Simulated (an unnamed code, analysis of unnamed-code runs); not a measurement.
**BaCd2P2 (P-3m1), nudged elastic band: V_Cd hop (3.2 Å) (q = −2)**

The cell holds 39 atoms: 8 Ba, 15 Cd and 16 P. Its edges and angles: a = 8.736 Å, b = 8.736 Å, c = 14.935 Å, α = 90.0°, β = 90.0°, γ = 120.0°. It derives from BaCd2P2 (space group P-3m1). Nearest the centre at fractional (0.500, 0.750, 0.750): Cd37 at 1.42 Å, P18 at 2.07 Å, P39 at 2.27 Å, Cd26 at 3.30 Å, Cd36 at 3.32 Å, Cd17 at 3.46 Å, Cd8 at 3.47 Å, P28 at 3.69 Å. The cell carries charge −2.

- method: plane-wave PAW DFT, PBEsol; relaxation of all atoms of a defect supercell at fixed charge in a uniform background (and 1 further level or step)
- program: unnamed code
- settings of one run: cutoff 420 eV, 1×1×1 k-mesh, hop length ideal 3.19023 Å
- cost: 3 runs, 7.2 min in all on 4 threads of AMD EPYC 9R45, shared host (the runs of this entry)
- notes: The cell carries charge −2 in a uniform background. One k-point samples the zone, so gaps and level spacings can miss the band edges. Limits: one k-point off the zone centre stands for the whole zone; periodic copies of the defect are only 8.7 Å apart; spin–orbit coupling, which can matter with heavy atoms, is left out.
- barrier forward: 0.51 eV
- barrier backward: 0.51 eV
- end less start: 0.00 eV
- hop length: 2.80 Å
- band iterations, as the log counts them: 21

The top of the band lies 0.51 eV above the start and 0.51 eV above the end, which are alike in energy and neighbours. With an assumed prefactor of 1e13 per second it gives one hop a second along this one path at about 200 K; whether such hops link up through the crystal wasn't checked.

[Hosts, paths, dates, database ids (printed as entryN), source tags and the programs' standing remarks are cut or masked in the printed files.]
